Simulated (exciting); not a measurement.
# Bi L₃-edge absorption of Bi2O3, all-electron BSE

How far do the exchange and direct terms reshape the Bi L₃ edge of Bi2O3?

Program: exciting sodium. Level of theory: X-ray absorption, core-level Bethe-Salpeter equation, exchange and statically screened direct term, Tamm-Dancoff, all-electron LAPW+lo LDA. Results are calculated unless marked as measured.

## 1. Set-up

The structure is monoclinic, space group Pm (No. 6). The conventional cell has a = 4.218 Å, b = 3.666 Å, c = 5.579 Å, α = 90.00°, β = 95.86°, γ = 90.00°. Nearest to Bi lie 6 O at 2.18 to 2.76 Å. Nearest to Bi lie 5 O at 2.17 to 2.55 Å. O has 4 Bi at 2.18 to 2.76 Å nearest. Nearest to O lie 3 Bi at 2.30 to 2.34 Å. O has 4 Bi at 2.17 to 2.55 Å nearest. Farther neighbours and most contacts between anions are not listed.

As a file:

```
Bi O
1.0
     4.21828    0.00000    0.00000
     0.00000    3.66641    0.00000
    -0.56983    0.00000    5.54980
Bi O
2 3
Direct
  0.49444 0.00000 0.48990
  0.03013 0.50000 0.02869
  0.04322 0.00000 0.26052
  0.28507 0.50000 0.68248
  0.50515 0.50000 0.21741
```

Differences between curves are given as r.m.s. difference over r.m.s. height.

## 2. The self-consistent potential

The species files are the program's own, with muffin-tin radii set in the input.

input.xml

```
<input>
  <title>Bi2O3</title>
  <structure speciespath="." autormt="false" epslat="1.0e-5">
    <crystal>
      <basevect>7.9714008548 0.0000000000 0.0000000000</basevect>
      <basevect>0.0000000000 6.9285132528 0.0000000000</basevect>
      <basevect>-1.0768229732 0.0000000000 10.4876087035</basevect>
    </crystal>
    <species speciesfile="Bi.xml" rmt="2.240">
      <atom coord="0.4944425200 0.0000000000 0.4898965900"/>
      <atom coord="0.0301279800 0.5000000000 0.0286868400"/>
    </species>
    <species speciesfile="O.xml" rmt="1.731">
      <atom coord="0.0432157700 0.0000000000 0.2605204000"/>
      <atom coord="0.2850666000 0.5000000000 0.6824848600"/>
      <atom coord="0.5051491300 0.5000000000 0.2174103100"/>
    </species>
  </structure>
  <groundstate do="fromscratch" xctype="LDA_PW" ngridk="4 4 3" rgkmax="7" gmaxvr="14" nempty="8" swidth="0.001" maxscl="100" epsengy="1e-5"/>
</input>
```

The run is started by

```bash
> OMP_NUM_THREADS=1 mpirun -n 4 exciting
```

Output:

```text
EXCITING SODIUM started
********************************************************************************
* Ground-state run starting from atomic densities                              *
********************************************************************************
+ Starting initialization                                                      +
 Lattice vectors (cartesian) :
      7.9714008548      0.0000000000      0.0000000000
      0.0000000000      6.9285132528      0.0000000000
     -1.0768229732      0.0000000000     10.4876087035
 Reciprocal lattice vectors (cartesian) :
      0.7882159512     -0.0000000000      0.0809306552
      0.0000000000      0.9068591021     -0.0000000000
      0.0000000000      0.0000000000      0.5991056193
 Unit cell volume                           :     579.2301721253
 Brillouin zone volume                      :       0.4282411818
 Species :    1 (Bi)
     parameters loaded from                 :    Bi.xml
     name                                   :    bismuth
     nuclear charge                         :     -83.00000000
     electronic charge                      :      83.00000000
     atomic mass                            :  380947.92830000
     muffin-tin radius                      :       2.24000000
     # of radial points in muffin-tin       :     600
     atomic positions (lattice) :
       1 :   0.00000000  0.00000000  0.00000000
       2 :   0.53568546  0.50000000  0.53879025
 Species :    2 (O)
     parameters loaded from                 :    O.xml
     name                                   :    oxygen
     nuclear charge                         :      -8.00000000
     electronic charge                      :       8.00000000
     atomic mass                            :   29165.12203000
     muffin-tin radius                      :       1.73100000
     # of radial points in muffin-tin       :     250
     atomic positions (lattice) :
       1 :   0.54877325  0.00000000  0.77062381
       2 :   0.79062408  0.50000000  0.19258827
       3 :   0.01070661  0.50000000  0.72751372
 Total number of atoms per unit cell        :       5
 Spin treatment                             :    spin-unpolarised
 Number of Bravais lattice symmetries       :       4
 Number of crystal symmetries               :       2
 k-point grid                               :       4    4    3
 Total number of k-points                   :      36
 k-point set is reduced with crystal symmetries
 R^MT_min * |G+k|_max (rgkmax)              :       7.00000000
 Species with R^MT_min                      :       2 (O)
 Maximum |G+k| for APW functions            :       4.04390526
 Maximum |G| for potential and density      :      14.00000000
 G-vector grid sizes                        :      36    32    48
 Total number of G-vectors                  :   26857
 Maximum angular momentum used for
     APW functions                          :       8
     computing H and O matrix elements      :       8
     potential and density                  :       8
     inner part of muffin-tin               :       2
 Total nuclear charge                       :    -190.00000000
 Total electronic charge                    :     190.00000000
 Total core charge                          :     142.00000000
 Total valence charge                       :      48.00000000
 Number of empty states                     :       8
 Total number of valence states             :      33
 Maximum Hamiltonian size                   :     700
 Maximum number of plane-waves              :     660
 Total number of local-orbitals             :      40
 Exchange-correlation type                  :       3
     Perdew-Wang, Phys. Rev. B 45, 13244 (1992)
 Smearing scheme                            :    Gaussian
 Smearing width                             :       0.00100000
 Using multisecant Broyden potential mixing
+ Ending initialization                                                        +
********************************************************************************
* Groundstate module started                                                   *
********************************************************************************
 Output level for this task is set to normal
+ Self-consistent loop started                                                 +
 Density and potential initialised from atomic data
+ SCF iteration number :    1                                                  +
 Total energy                               :    -43345.43792162
 _______________________________________________________________
 Fermi energy                               :         0.19027924
 Kinetic energy                             :     50691.76084549
 Coulomb energy                             :    -93237.87980291
 Exchange energy                            :      -780.10436598
 Correlation energy                         :       -19.21459822
 DOS at Fermi energy (states/Ha/cell)       :         0.00000000
 Electron charges :
     core                                   :       142.00000000
     core leakage                           :         0.02213876
     valence                                :        48.00000000
     interstitial                           :         7.26609207
     charge in muffin-tin spheres :
                  atom     1    Bi          :        79.21534223
                  atom     2    Bi          :        79.24229014
                  atom     3     O          :         8.07682569
                  atom     4     O          :         8.10339196
                  atom     5     O          :         8.09605790
     total charge in muffin-tins            :       182.73390793
     total charge                           :       190.00000000
 Estimated fundamental gap                  :         0.14398219
        valence-band maximum at    5      0.0000  0.2500  0.0000
     conduction-band minimum at   11      0.5000  0.5000  0.0000
[... further iterations ...]
| Convergence targets achieved. Performing final SCF iteration                 +
 Total energy                               :    -43364.52182368
 _______________________________________________________________
 Fermi energy                               :         0.22630368
 Kinetic energy                             :     50672.55954066
 Coulomb energy                             :    -93238.63571169
 Exchange energy                            :      -779.27181936
 Correlation energy                         :       -19.17383329
 DOS at Fermi energy (states/Ha/cell)       :         0.00000000
 Electron charges :
     core                                   :       142.00000000
     core leakage                           :         0.02170982
     valence                                :        48.00000000
     interstitial                           :         8.59128647
     charge in muffin-tin spheres :
                  atom     1    Bi          :        79.50294738
                  atom     2    Bi          :        79.54062165
                  atom     3     O          :         7.48698315
                  atom     4     O          :         7.41042829
                  atom     5     O          :         7.46773306
     total charge in muffin-tins            :       181.40871353
     total charge                           :       190.00000000
 Estimated fundamental gap                  :         0.06426108
        valence-band maximum at    3      0.5000  0.0000  0.0000
     conduction-band minimum at   22      0.2500  0.5000  0.3333
+ Self-consistent loop stopped                                                 +
 STATE.OUT is written
********************************************************************************
* Groundstate module stopped                                                   *
********************************************************************************
 Total time spent (seconds)                 :       349.89
| EXCITING SODIUM stopped                                                      =
```

Elapsed: 5.9 min, on 4 MPI ranks of Intel Xeon at 2.50GHz (Skylake/Cascade Lake), shared host.

The mesh shows a gap of 1.75 eV. Core levels (Dirac, from the valence top):

| atom | level | energy (eV) |
| --- | --- | --- |
| Bi | 3s1/2 | -3913.8 |
| Bi | 3p1/2 | -3627.1 |
| Bi | 3p3/2 | -3108.2 |
| Bi | 3d3/2 | -2637.4 |
| Bi | 3d5/2 | -2527.3 |
| Bi | 4s1/2 | -893.5 |
| Bi | 4p1/2 | -768.9 |
| Bi | 4p3/2 | -640.8 |
| Bi | 4d3/2 | -437.9 |
| Bi | 4d5/2 | -414.0 |
| Bi | 4f5/2 | -150.4 |
| Bi | 4f7/2 | -144.9 |
| Bi | 5s1/2 | -152.4 |
| Bi | 5p1/2 | -109.1 |
| Bi | 5p3/2 | -84.2 |

## 3. A richer basis for the empty states

Each species file gets more local orbitals, built from u and its energy derivative at 0.15 Ha and u at 0.9 Ha.

input.xml is that of step 2.

SPECIES.xml, added lines

```
<lo l="L">  <!-- L = 0, 1, 2, and 3 from Cs on -->
  <wf matchingOrder="0" trialEnergy="0.1500" searchE="false"/>
  <wf matchingOrder="1" trialEnergy="0.1500" searchE="false"/>
  <wf matchingOrder="0" trialEnergy="0.9000" searchE="false"/>
</lo>
```

The run is started by

```bash
> OMP_NUM_THREADS=1 mpirun -n 4 exciting
```

Output:

```text
EXCITING SODIUM started
********************************************************************************
* Ground-state run starting from atomic densities                              *
********************************************************************************
+ Starting initialization                                                      +
[... lattice and species ...]
 Spin treatment                             :    spin-unpolarised
 Number of Bravais lattice symmetries       :       4
[...]
valence-band maximum at    3      0.5000  0.0000  0.0000
     conduction-band minimum at   22      0.2500  0.5000  0.3333
+ Self-consistent loop stopped                                                 +
 STATE.OUT is written
********************************************************************************
* Groundstate module stopped                                                   *
********************************************************************************
 Total time spent (seconds)                 :       356.52
| EXCITING SODIUM stopped                                                      =
[key lines of the parts left out:]
Total energy                               :    -43364.52296553
Fermi energy                               :         0.22661730
```

Run time: 6 min. Hardware: 4 MPI ranks.

Against the first ground state the total energy moves by -6 meV an atom and the gap by 0.00 eV.

(Part 1 of 3 ends here.)

[Banner, clock and machine lines of the logs are left out without a mark of their own.]

[Logs are printed without paths, hosts, clocks, repeated set-up lines and the standing remarks that a program may print on its own settings, such as how far it seeks lower states.]

[Hosts, paths, dates, database ids (printed as entryN), source tags and the programs' standing remarks are cut or masked in the printed files.]
